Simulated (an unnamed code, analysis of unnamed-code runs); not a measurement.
**Core levels around Al_i in Al2ZnS4 (Fd-3m)**

Aim: core-level binding energies of the atoms next to Al_i in Al2ZnS4 (Fd-3m), against far atoms. Model: a cell of 56 host atoms with 1 Al put in, relaxed beforehand.

Method: plane-wave PAW DFT, PBEsol; single point of a charged defect supercell with a full core hole on one atom; PAW set soft_1, in the unnamed code.

## 1. Set-up

The cell holds 57 atoms: 17 Al, 8 Zn and 32 S. Cell: a = 9.974 Å, b = 9.974 Å, c = 9.974 Å, α = 90.0°, β = 90.0°, γ = 90.0°. It derives from Al2ZnS4 (space group Fd-3m). Nearest the centre at fractional (0.491, 0.250, 0.250): Al57 at 0.99 Å, S33 at 2.20 Å, S43 at 2.27 Å, S47 at 2.28 Å, S25 at 2.35 Å, Al15 at 2.43 Å, Zn17 at 2.60 Å, Al11 at 3.35 Å. The cell carries charge +1.

The cell's shortest repeat is 10.0 Å.

## 2. A core hole on one atom

The cell is charged (+1), so each hole is a run of its own, at one more unit of charge.

core.qp1.S_a/input.yaml reads:

```yaml
crystal:
  lattice:
    - [9.97351626, 0.0, 0.0]
    - [0.0, 9.97351626, 0.0]
    - [0.0, 0.0, 9.97351626]
  atoms:
    - { symbol: Al, position: [0.37062768976, 0.37842887608, 0.62802253072] }
    - { symbol: Al, position: [0.37037386381, 0.87317888987, 0.1279232946] }
    - { symbol: Al, position: [0.87424816696, 0.3806489262, 0.12702643354] }
    - { symbol: Al, position: [0.87400709098, 0.87544704627, 0.62683717674] }
    - { symbol: Al, position: [0.3703761308, 0.12739140659, 0.87372142165] }
    - { symbol: Al, position: [0.37063448841, 0.62748398459, 0.37896176643] }
    - { symbol: Al, position: [0.87425267967, 0.12649570814, 0.3811760637] }
    - { symbol: Al, position: [0.87400286708, 0.62629633005, 0.87599137794] }
    - { symbol: Al, position: [0.12230342792, 0.12693823242, 0.62745851256] }
    - { symbol: Al, position: [0.12230067542, 0.62691567918, 0.12746776815] }
    - { symbol: Al, position: [0.69883676281, 0.06319371452, 0.06371114331] }
    - { symbol: Al, position: [0.62232043938, 0.62692129377, 0.62745179653] }
    - { symbol: Al, position: [0.12230348919, 0.37843048951, 0.87597573372] }
    - { symbol: Al, position: [0.12230660676, 0.87543889748, 0.37896153952] }
    - { symbol: Al, position: [0.63048635583, 0.39088989625, 0.39144448836] }
    - { symbol: Al, position: [0.61432294607, 0.86300627623, 0.86354784604] }
    - { symbol: Zn, position: [0.23025982279, 0.26029698059, 0.2608357494] }
    - { symbol: Zn, position: [0.24446669412, 0.74957133095, 0.75010839659] }
    - { symbol: Zn, position: [0.75270860503, 0.25478796248, 0.74465782377] }
    - { symbol: Zn, position: [0.75268965742, 0.74414169696, 0.25532029468] }
    - { symbol: Zn, position: [0.01429538788, -0.00646768231, -0.00593160116] }
    - { symbol: Zn, position: [0.00019507082, 0.50433829237, 0.50486270931] }
    - { symbol: Zn, position: [0.49189624124, -0.00096602946, 0.51031314492] }
    - { symbol: Zn, position: [0.49190622761, 0.50978591122, -0.00041843729] }
    - { symbol: S, position: [0.34727124919, 0.11731897973, 0.11787175773] }
    - { symbol: S, position: [0.37963908946, 0.61766792338, 0.61820593092] }
    - { symbol: S, position: [0.88322588903, 0.11641032025, 0.61845969932] }
    - { symbol: S, position: [0.88321779254, 0.61792926974, 0.11694845429] }
    - { symbol: S, position: [0.36435172005, 0.36684883609, 0.86913734361] }
    - { symbol: S, position: [0.36435505135, 0.86860422885, 0.36738065498] }
    - { symbol: S, position: [0.8663793774, 0.36703639401, 0.36756989919] }
    - { symbol: S, position: [0.86159739235, 0.868070614, 0.86861297294] }
    - { symbol: S, position: [0.38313028635, 0.38567381843, 0.38621195032] }
    - { symbol: S, position: [0.37835232805, 0.8868759908, 0.8874045226] }
    - { symbol: S, position: [0.88026374854, 0.38518110561, 0.88758207854] }
    - { symbol: S, position: [0.88026017155, 0.88704951736, 0.38572834217] }
    - { symbol: S, position: [0.36140322407, 0.1374750839, 0.63645396923] }
    - { symbol: S, position: [0.36140380516, 0.63591009999, 0.13801138815] }
    - { symbol: S, position: [0.8973042594, 0.13650198379, 0.13703054019] }
    - { symbol: S_a, position: [0.86499459412, 0.63622341527, 0.63675662126] }
    - { symbol: S, position: [0.13109389597, 0.36844856963, 0.63689050202] }
    - { symbol: S, position: [0.13223118401, 0.86337165352, 0.13796377616] }
    - { symbol: S, position: [0.63157631653, 0.3968494313, 0.14723267794] }
    - { symbol: S, position: [0.63206607582, 0.86307206084, 0.63097968141] }
    - { symbol: S, position: [0.13223680881, 0.13742674996, 0.86391623941] }
    - { symbol: S, position: [0.13109939271, 0.63635973473, 0.36897424286] }
    - { symbol: S, position: [0.63157365267, 0.14669606758, 0.39739055373] }
    - { symbol: S, position: [0.6320681687, 0.63044546978, 0.86360622766] }
    - { symbol: S, position: [0.11236114061, 0.39044395915, 0.116972032] }
    - { symbol: S, position: [0.11355191774, 0.88543511969, 0.61806294135] }
    - { symbol: S, position: [0.61256363774, 0.39075929403, 0.6239688215] }
    - { symbol: S, position: [0.61304149882, 0.8571312914, 0.1077308944] }
    - { symbol: S, position: [0.11235865773, 0.11643501157, 0.39098512265] }
    - { symbol: S, position: [0.11355224764, 0.6175282366, 0.88596616804] }
    - { symbol: S, position: [0.6130519647, 0.10719215659, 0.857662175] }
    - { symbol: S, position: [0.61256774342, 0.62341975462, 0.39128902269] }
    - { symbol: Al, position: [0.54549270666, 0.19096560272, 0.19150431952] }
total_charge: 2
basis:
  ecutwfc: 420
  xc_grid: 2
hamiltonian:
  xc: pbesol
  pseudopotentials:
    kind: paw
    core_hole: { S_a: "2p" }
    paw: { folder: soft_1 }
    xc_functional: pbe
kpoints:
  mp_grid: { grid: [1, 1, 1] }
magnetization:
  spin_polarized: true
  initial_magnetization: 0
  spin_locking: { lock_magnetization: hard }
scf:
  occupations: { method: fermi_dirac, width: 0.01 }
  max_iter: 80
output: {}
```

Run with:

```sh
> dft run input.yaml --threads 4 --pin off --max-ram 7536MiB --backend cpu --events-out ev --progress --plain --runs-dir out
```

Numbers of over 12 decimals in the logs are rounded to 6 here.

The log of the run:

```text
[... repeated set-up lines and file paths are left out, and long positions are rounded to six places ...]
Warning: at least one further symmetry operation maps every atom of the structure, as the run holds it, onto an atom to within 2.75e-5 (fractional), and is not used: no operation is sought that the atoms, as the run holds them, miss by more than 2.00e-5, [...]
Engine: dft, aarch64-unknown-linux-gnu
Pseudopotentials: kind: paw
Pseudopotential: Al, paw, valence charge 3, recommended cutoff 420 eV (normal), soft_1/Al.paw
Pseudopotential: Zn, paw, valence charge 12, recommended cutoff 420 eV (normal), soft_1/Zn.paw
Pseudopotential: S, paw, valence charge 6, recommended cutoff 420 eV (normal), soft_1/S.paw
Pseudopotential: S_a, paw, valence charge 7, recommended cutoff 420 eV (normal), soft_1/S.paw, 2p core hole on 1 atom (core spin parallel to the valence's): core energy change +236.762818 eV an atom, in the total energy; [...]
Several datasets of one element share the cell: S, S_a
Functional definition: PBEsol
  exchange = pbesol_x
  correlation = pbesol_c
Crystal: 57 atoms, lattice volume = 992.076 Å³
Basis set: ecut = 420 eV, 19381 PW (Γ), exchange–correlation on 144×144×144 points (8 copies of the dense FFT grid, shifted against one another)
Bands: 226, of which v1, the nominal top of the filled ones, is band 169 counted from 1 (168 counted from 0)
Symmetry: 1 space group operations
Space group: P1 (ITA 1), of the structure as read, at distance tolerance 1.0e-4 Å
k-points: 1
Non-local potential: Al, projectors of the file, l = 0: 2, l = 1: 2, l = 2: 1
Non-local potential: Zn, projectors of the file, l = 0: 2, l = 1: 2, l = 2: 3, l = 3: 1
Non-local potential: S, projectors of the file, l = 0: 2, l = 1: 2, l = 2: 1
Non-local potential: S_a, projectors of the file, l = 0: 2, l = 1: 2, l = 2: 1
PAW form: soft (Blöchl's): semilocal exchange-correlation on the pseudo side does not see the compensation charge
PAW frozen core: Al, regenerated for the run's functional, and the local potential with it (the file was generated under x = pbe(κ = 0.804, μ = 0.219515), c = pbe(β = 0.066725))
PAW frozen core: Zn, regenerated for the run's functional, and the local potential with it (the file was generated under x = pbe(κ = 0.804, μ = 0.219515), c = pbe(β = 0.066725))
PAW frozen core: S, regenerated for the run's functional, and the local potential with it (the file was generated under x = pbe(κ = 0.804, μ = 0.219515), c = pbe(β = 0.066725))
PAW frozen core: S_a, regenerated for the run's functional, and the local potential with it (the file was generated under x = pbe(κ = 0.804, μ = 0.219515), c = pbe(β = 0.066725))
PAW one-centre angular grid: Al, 110 points (default); XC on 64 Gauss nodes
PAW one-centre angular grid: Zn, 590 points (default); XC on 64 Gauss nodes
PAW one-centre angular grid: S, 110 points (default); XC on 64 Gauss nodes
PAW one-centre angular grid: S_a, 110 points (default); XC on its mesh's 2521 points in the sphere
Initial density: superposition of atomic densities (chi_scale 0.1, normalization cell, long waves kept (reshape's long-wave potential 0.12 eV rms))
Initial wavefunctions: pseudopotential atomic-orbital guess
Functional: x = pbesol(κ = 0.804, μ = 0.123457), c = pbesol(β = 0.046)
SCF iter   1: F=—  HF=-63400.848235 eV  |F-HF|=—  |Δ(HF+E_count)|=         —  Δρ=3.14e-2 (↑3.14e-2 ↓3.14e-2)  dr2=3.17e1  dr2_m=1.94e-9  M=0.000 μB ∫|m|=0.000 μB  β_m=0.30  ethr=3.10e-3  ⟨swp⟩=9.0  Hψ=2500  notcnv=0  defer=50
preconditioner: auto → Resta (q_TF=auto, 2.280 Å⁻¹)  ε∞=4.6  [insulator: Δε(μ)=1.783 eV  Ē_g=11.361 eV  σ=0.010 eV  W_gap=1.00  n_scr=202 (ndim 8)  ℏωp=21.7 eV  f_vac=0.000  D(μ)=0.00/eV (n_scr^D=0)  ε∞_Penn≈4.6]
spin=Collinear: Resta preconditioning applied to the charge; magnetization (m = ρ↑ − ρ↓) channel mixes plain (no charge-response kernel on spin).
SCF iter   2: F=—  HF=-63394.190097 eV  |F-HF|=—  |Δ(HF+E_count)|=    6.66e0  Δρ=1.71e-2 (↑1.71e-2 ↓1.71e-2)  dr2=1.15e1  dr2_m=1.97e-3  M=0.000 μB ∫|m|=0.081 μB  β_m=0.47  ethr=3.10e-3  ⟨swp⟩=3.0  Hψ=806  notcnv=0  defer=104
SCF iter   3: F=—  HF=-63390.722454 eV  |F-HF|=—  |Δ(HF+E_count)|=    3.47e0  Δρ=5.89e-3 (↑5.89e-3 ↓5.88e-3)  dr2=1.33e0  dr2_m=1.07e-4  M=0.000 μB ∫|m|=0.095 μB  β_m=0.53  ethr=3.10e-3  ⟨swp⟩=4.0  Hψ=698  notcnv=0  defer=104
SCF iter   4: F=—  HF=-63390.517215 eV  |F-HF|=—  |Δ(HF+E_count)|=   2.05e-1  Δρ=2.75e-3 (↑2.74e-3 ↓2.75e-3)  dr2=1.83e-1  dr2_m=4.30e-6  M=0.000 μB ∫|m|=0.100 μB  β_m=0.76  ethr=3.92e-4  ⟨swp⟩=4.0  Hψ=812  notcnv=0  defer=102
SCF iter   5: F=—  HF=-63390.543093 eV  |F-HF|=—  |Δ(HF+E_count)|=   2.59e-2  Δρ=4.71e-4 (↑4.71e-4 ↓4.56e-4)  dr2=7.12e-3  dr2_m=2.48e-5  M=0.000 μB ∫|m|=0.097 μB  β_m=0.75  ethr=5.40e-5  ⟨swp⟩=3.0  Hψ=642  notcnv=0  defer=102
SCF iter   6: F=—  HF=-63390.544202 eV  |F-HF|=—  |Δ(HF+E_count)|=   1.11e-3  Δρ=2.21e-4 (↑2.21e-4 ↓2.20e-4)  dr2=1.42e-3  dr2_m=2.64e-6  M=0.000 μB ∫|m|=0.099 μB  β_m=0.82  ethr=2.11e-6  ⟨swp⟩=2.0  Hψ=700  notcnv=0  defer=102
SCF iter   7: F=—  HF=-63390.545072 eV  |F-HF|=—  |Δ(HF+E_count)|=   8.70e-4  Δρ=2.10e-4 (↑2.10e-4 ↓2.10e-4)  dr2=1.06e-3  dr2_m=3.20e-7  M=0.000 μB ∫|m|=0.099 μB  β_m=0.71  ethr=4.19e-7  ⟨swp⟩=2.0  Hψ=634  notcnv=0  defer=102
SCF iter   8: F=—  HF=-63390.544897 eV  |F-HF|=—  |Δ(HF+E_count)|=   1.75e-4  Δρ=3.54e-5 (↑3.54e-5 ↓3.53e-5)  dr2=6.27e-5  dr2_m=2.97e-8  M=0.000 μB ∫|m|=0.100 μB  β_m=0.75  ethr=3.12e-7  ⟨swp⟩=2.0  Hψ=628  notcnv=0  defer=102
SCF iter   9: F=—  HF=-63390.545542 eV  |F-HF|=—  |Δ(HF+E_count)|=   6.45e-4  Δρ=2.40e-5 (↑2.39e-5 ↓2.40e-5)  dr2=1.25e-5  dr2_m=3.76e-8  M=0.000 μB ∫|m|=0.100 μB  β_m=0.88  ethr=1.85e-8  ⟨swp⟩=2.0  Hψ=792  notcnv=0  defer=102
SCF iter  10: F=—  HF=-63390.545548 eV  |F-HF|=—  |Δ(HF+E_count)|=   6.15e-6  Δρ=8.46e-6 (↑8.46e-6 ↓8.41e-6)  dr2=1.70e-6  dr2_m=5.74e-10  M=0.000 μB ∫|m|=0.100 μB  β_m=0.77  ethr=3.69e-9  ⟨swp⟩=2.0  Hψ=624  notcnv=0  defer=102
SCF iter  11: F=—  HF=-63390.545548 eV  |F-HF|=—  |Δ(HF+E_count)|=   1.71e-7  Δρ=4.29e-6 (↑4.23e-6 ↓4.29e-6)  dr2=4.18e-7  dr2_m=4.06e-11  M=0.000 μB ∫|m|=0.100 μB  β_m=0.66  ethr=5.02e-10  ⟨swp⟩=2.0  Hψ=708  notcnv=0  defer=102
SCF iter  12: F=-63390.545548 eV  HF=-63390.545548 eV  |F-HF|=6.15e-9  |Δ(HF+E_count)|=   8.30e-8  Δρ=1.09e-6 (↑1.09e-6 ↓1.08e-6)  dr2=4.15e-8  dr2_m=7.31e-12  M=0.000 μB ∫|m|=0.100 μB  ethr=2.96e-11  ⟨swp⟩=2.0  Hψ=1146  notcnv=0
SCF 1 converged in 12 iterations: F = -63390.545548 eV  dr2 = 4.15e-8
  greatest PAW one-centre occupation: 0.984 electrons in one spin orbital (limit 2), on the Zn atom at site 21 (counted from 0), in its partial waves of l = 2
SCF converged after 12 iterations
Stability checked in part: among states of this total moment the steps that led to this state did not find it unstable. No probe was made; neither looks for a lower state of another moment (fixed_total_moment; see scf.lower_state_search)
Magnetization: 0.0000 μB (169.0000 up, 169.0000 down)
Absolute magnetization: 0.0977 μB (∫|ρ↑−ρ↓|, with the PAW one-centre terms)
Spin contamination: 0.0009 ħ² per cell (⟨S²⟩ above its minimum at these occupations)
Per-site moments (μB) at R_I (Å): [(-6.82271380534683e-5, 0.985773), (-1.0008521776919509e-5, 0.977720), (-5.375736792931753e-5, 0.977766), [... 54 left out ...]
Free energy (F): -63390.545548 eV
Harris-Foulkes:  -63390.545548 eV  (|F-HF|=6.15e-9)
Internal energy: -63390.545548 eV  (E = F + TS)
E sigma→0 (E₀):  -63390.545548 eV
Fermi energy:    8.163662 (↑ 8.162633, ↓ 8.164911) eV
--- Per-component energies (eV) ---
  E_band       = 350.913760
  E_kinetic    = 5060.125637
  E_local      = -22317.915549  (includes V_loc(G=0)·N_el)
  E_nonlocal   = 7835.166909
  E_hartree    = 8550.230874
  E_xc         = -4109.830027
  E_vxc        = -3606.150054  (∫ρ·V_xc dr)
  E_paw        = -41553.960719  (= ΣΔE_a)
  E_vpaw       = -3720.762708  (= ΣTr[D̂ρ^β])
  E_aug_tail   = -0.002013  (compensation charges beyond the density's cutoff)
  E_ewald      = -17099.748118
  E_core_change = 245.387459  (= ΣΔE_core)
  E_smearing   = -0.000000  (= −TS)
  E_closure    = -0.000000  (closes the sum)
  E_deformation_potential = 27.257609  (in the stress; not in F)
  Σ components = -63390.545548   (vs F -63390.545548, Δ=0.00e0)
```

Wall time 14 s (4 threads of Arm Neoverse V2, shared host); peak memory 1.5 GiB.

The column dr2 measures how far the density is from self-consistency, as an energy; F and HF (Harris–Foulkes) agree once it is small.

## 3. The other atoms

The same input with the label on another atom. Differences of total energies between atoms of one element are shifts of the binding energy; the hole's own image term cancels, but its interaction with the images of the charged defect depends on where it sits, and is left in.

```csv
atom,shell,distance (Å),shift from the farthest atom (eV),time
Al57,2p,0.99,-0.92,14 s
Al15,2p,2.43,+0.13,14 s
Al4,2p,6.54,+0.00,13 s
S33,2p,2.20,+0.08,17 s
S43,2p,2.27,+0.23,15 s
S25,2p,2.35,+0.38,14 s
S40,2p,6.61,+0.00,14 s
```

## 4. Results

```yaml
shift_of_al_2p_on_al57_1p0_a_from_the_centre: -0.92 eV
shift_of_s_2p_on_s25_2p4_a_from_the_centre: +0.38 eV
shift_of_s_2p_on_s43_2p3_a_from_the_centre: +0.23 eV
shift_of_al_2p_on_al15_2p4_a_from_the_centre: +0.13 eV
```

**Reading.** The largest shift is -0.92 eV, on Al57: a lower binding energy, as for an atom that has gained charge or whose hole is screened by the defect's electrons. Total-energy differences hold the final-state screening. The far atom is only some ångströms off, so it stands for the bulk roughly; holes see their images. Limits: sampling at the zone centre alone can move energies of charged and open-shell states by tenths of an eV or more in cells of this size; PBEsol makes the gap too small and tends to spread out bound carriers.

[Logs are printed without paths, hosts, clocks, repeated set-up lines and the standing remarks that a program may print on its own settings, such as how far it seeks lower states.]

[Hosts, paths, dates, database ids (printed as entryN), source tags and the programs' standing remarks are cut or masked in the printed files.]

[For some hosts the program warned that the k-mesh of the response run may be too coarse for force constants and the static dielectric constant; such warnings are not shown here.]
